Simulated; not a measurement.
# Cd_Si (−2) in a 72-atom cell of SiO2 (P3_121), part 2 of 2

One charge state (−2) of a substitutional impurity in SiO2 (P3_121), run in a cell of 72 host atoms with 1 Si taken out and 1 Cd put in.

Plane-wave PAW DFT, r2SCAN; relaxation and single points of a defect supercell at fixed charge in a uniform background.

So far: The starting structure; Relaxation, r2SCAN.

## (3) Single point on the relaxed structure

Level of this step: plane-wave PAW DFT, r2SCAN; single point of a charged defect supercell on the structure relaxed with r2SCAN; PAW set soft_1.

The relaxed structure is kept and the sampling changed to a 2×2×2 shifted mesh. This run also reports how far each state near the gap is spread.

The sampling is now a 2×2×2 shifted mesh.

Contents of qm2.point/input.yaml:

```yaml
crystal:
  checkpoint: "../qm2.relax.run"
  host: checkpoint
total_charge: -2
basis:
  ecutwfc: 500
  xc_grid: 2
hamiltonian:
  xc: r2scan
  pseudopotentials: { kind: paw, paw: { folder: soft_1 } }
kpoints:
  mp_grid: { grid: [2, 2, 2], shift: [0.5, 0.5, 0.5] }
scf:
  occupations: { method: fermi_dirac, width: 0.01 }
  max_iter: 80
output:
  forces: true
  eigenvalues: true
  charged_corrections:
    epsilon: [2.49, 2.49, 2.52]
    static_epsilon: [4.64, 4.64, 4.86]
    defect_position: [0.265514, 0.265514, 0.5]
  eigenstates: { localisation: true }
  populations: true
checkpoint:
  read: "../qm2.relax.run"
  write: "../qm2.point.run"
  compress: false
  write_wavefunctions: false
  write_every: 100000
```

The run is started by

```
$ dft run input.yaml --threads 4 --pin off --max-ram 15073MiB --backend cpu --events-out ev --progress --plain --runs-dir out
```

Numbers of over 12 decimals in the logs are rounded to 6 here.

The log of the run:

```text
[...]
crystal.checkpoint: the structure is that of <dir>, a `relax` run, at its step 8: its result, under r2scan at a charge of -2 e; 72 atoms read, 0 with a starting moment; crystal.structure_sha256 for this input is
[...]
Crystal: 72 atoms, lattice volume = 908.797 Å³
Basis set: ecut = 500 eV, 23025 PW (Γ), exchange–correlation on 144×144×160 points (8 copies of the dense FFT grid, shifted against one another)
Bands: 273, of which v1, the nominal top of the filled ones, is band 201 counted from 1 (200 counted from 0)
Symmetry: 1 space group operations
[...]
k-points: 4 of 8 (time reversal used)
[...]
Stability of the state it starts from, as read at its close in the unpolarized treatment: not read negative (Ritz values of 1 − χ₀K, real part plus size of imaginary part, from 0.96 to 1.3, by its mixing steps under no symmetry)
[...]
SCF iter   4: F=-50333.537986 eV  HF=-50333.537986 eV  |F-HF|=5.94e-9  |Δ(HF+E_count)|=   1.94e-8  Δρ=2.58e-6  dr2=5.68e-8  dr2_τ=4.24e-9  ethr=2.49e-11  ⟨swp⟩=7.0  Hψ=5386  notcnv=0
SCF 1 converged in 4 iterations: F = -50333.537986 eV  dr2 = 5.68e-8
[...]
SCF converged after 4 iterations
Free energy (F): -50333.537986 eV
[...]
Internal energy: -50333.537986 eV  (E = F + TS)
E sigma→0 (E₀):  -50333.537986 eV
Fermi energy:    6.382585 eV
[...]
--- Forces (eV/Å), atoms counted from 1 ---
  atom   1  Si    -0.00296059    -0.00442605    -0.00265871
  atom   2  Si    -0.01153745    -0.01476827    -0.00460890
  [... 1 atom left out ...]
  atom   4  O      0.00405966     0.00102377     0.00375022
  [... 4 atoms left out ...]
  atom   9  O     -0.00310997     0.00234957     0.00108382
  atom  10  Cd    -0.00202023    -0.00329932     0.00582569
  [... 1 atom left out ...]
  atom  12  Si    -0.01113066    -0.01251157     0.00501665
  [... 1 atom left out ...]
  atom  14  O      0.00653259    -0.00310544    -0.00322064
  [... 1 atom left out ...]
  atom  16  O     -0.00061747     0.00456298    -0.00525519
  [... 15 atoms left out ...]
  atom  32  O      0.00070221    -0.00009133     0.00004736
  [... 5 atoms left out ...]
  atom  38  Si    -0.00261543    -0.01029363    -0.01150569
  [... 6 atoms left out ...]
  atom  45  O      0.00192520     0.00282015    -0.00215833
  [... 27 atoms left out ...]
  max |Σ_I F_I| component: 9.95e-4 eV/Å
[...]
F Makov-Payne    = n/a  (the rows are of the electrons' constant alone; dft place-levels tells what screens the charge)
[...]
--- Band table (eV) ---
[...]
[... further k-points left out ...]
--- Löwdin populations: 72 sites ---
  site symbol       q [e]
     0     Si      2.2096
     1     Si      2.2908
  [... 1 atom left out ...]
     3      O      6.9563
  [... 4 atoms left out ...]
     8      O      6.9633
     9     Cd     18.4373
  [... 1 atom left out ...]
    11     Si      2.2907
  [... 1 atom left out ...]
    13      O      6.9634
  [... 1 atom left out ...]
    15      O      6.9565
  [... 15 atoms left out ...]
    31      O      6.8040
  [... 5 atoms left out ...]
    37     Si      2.2877
  [... 6 atoms left out ...]
    44      O      6.8039
  [... 27 atoms left out ...]
  spilling = 0.013249 (of n_electrons = 402.000000)
```

Run time: 1.7 min. Hardware: 4 threads of Arm Neoverse V1, shared host; peak memory 5.6 GiB; 6.9 min of CPU time.

Under r2SCAN at a 2×2×2 shifted mesh the largest force component on this structure is 0.01 eV/Å.

From eigenstates.tsv, first k-point; energies on the run's zero. The participation number counts the atoms that a state is spread over, of 72; bands count from 0.

```
spin  band  energy (eV)  occupation  participation  largest share on  share
both   195        3.114        2.00            7.3                O4   0.20
both   196        3.191        2.00            6.6               O16   0.23
both   197        3.407        2.00            5.7                O9   0.29
both   198        3.434        2.00            6.5               O16   0.24
both   199        3.669        2.00            6.6                O4   0.22
both   200        3.710        2.00            7.0               O16   0.20
both   201        9.477        0.00           59.0              Cd10   0.05
both   202       10.080        0.00           34.9              Cd10   0.10
both   203       10.305        0.00           56.0               O49   0.03
both   204       10.432        0.00           59.7                O5   0.03
both   205       10.834        0.00           48.5              Cd10   0.06
```

Under r2SCAN at the first k-point of a 2×2×2 shifted mesh, the highest filled state is spread over 7 of 72 atoms, and the lowest empty one, 5.77 eV above it, is spread over 59 of 72 atoms.

Löwdin populations of the atoms near the centre, and their excess over far atoms of the same element, which can also hold differences between inequivalent host sites (the log counts sites from 0):

```
atom  distance from the centre (Å)  electrons  excess
Cd10                          0.25     18.437       -
  O4                          1.98      6.956   0.156
 O16                          1.98      6.956   0.156
 O14                          2.24      6.963   0.163
  O9                          2.24      6.963   0.163
 Si2                          3.04      2.291   0.078
Si12                          3.04      2.291   0.078
 O45                          3.24      6.804   0.004
```

## (4) Summary of results

| Quantity | Value |
| --- | --- |
| charge | −2 |
| total moment | none, the run has no spin polarisation |
| energy gained in the first finished relaxation of this state as set up | 20.85 eV, from the randomly displaced start |
| largest displacement from the ideal sites | 0.71 Å |
| neighbours of Cd10 | O 2.09, O 2.09, O 2.12, O 2.12, Si 3.17, Si 3.17, Si 3.20, Si 3.20 Å |
| move of Cd10 off its site | 0.24 Å |
| highest filled state at the first k-point | spread over 7 of 72 atoms |
| lowest empty state at the first k-point | 5.77 eV above it, spread over 59 of 72 atoms |

In words: At charge −2 the cell relaxes by 20.85 eV from its start (a figure that depends in part on that start) in its first finished relaxation; after the last one (r2SCAN) atoms stand up to 0.71 Å from the ideal sites; at the first k-point the highest filled state is spread over 7 of 72 atoms and the lowest empty one lies 5.77 eV above it. The energy fell by 20.854 eV from the randomly displaced start; against the sites as typed, O9 ends farthest off, by 0.71 Å, once the mean shift is taken out. Atoms in the farther half of the cell moved by 0.12 Å (median): the host may distort by itself, the coarse k-points may move its atoms, or the cell is too small for the defect's strain, so these moves and energies may not be those of an isolated defect. Limits: r2SCAN makes the gap too small and tends to spread out bound carriers; spin–orbit coupling, which can matter with heavy atoms, is left out.

[Logs are printed without paths, hosts, clocks, repeated set-up lines and the standing remarks that a program may print on its own settings, such as how far it seeks lower states.]

[Hosts, paths, dates, database ids (printed as entryN), source tags and the programs' standing remarks are cut or masked in the printed files.]

[A defect's name tells the site on which it was built; relaxed atoms can leave that site.]

[For some hosts the program warned that the k-mesh of the response run may be too coarse for force constants and the static dielectric constant; such warnings are not shown here.]
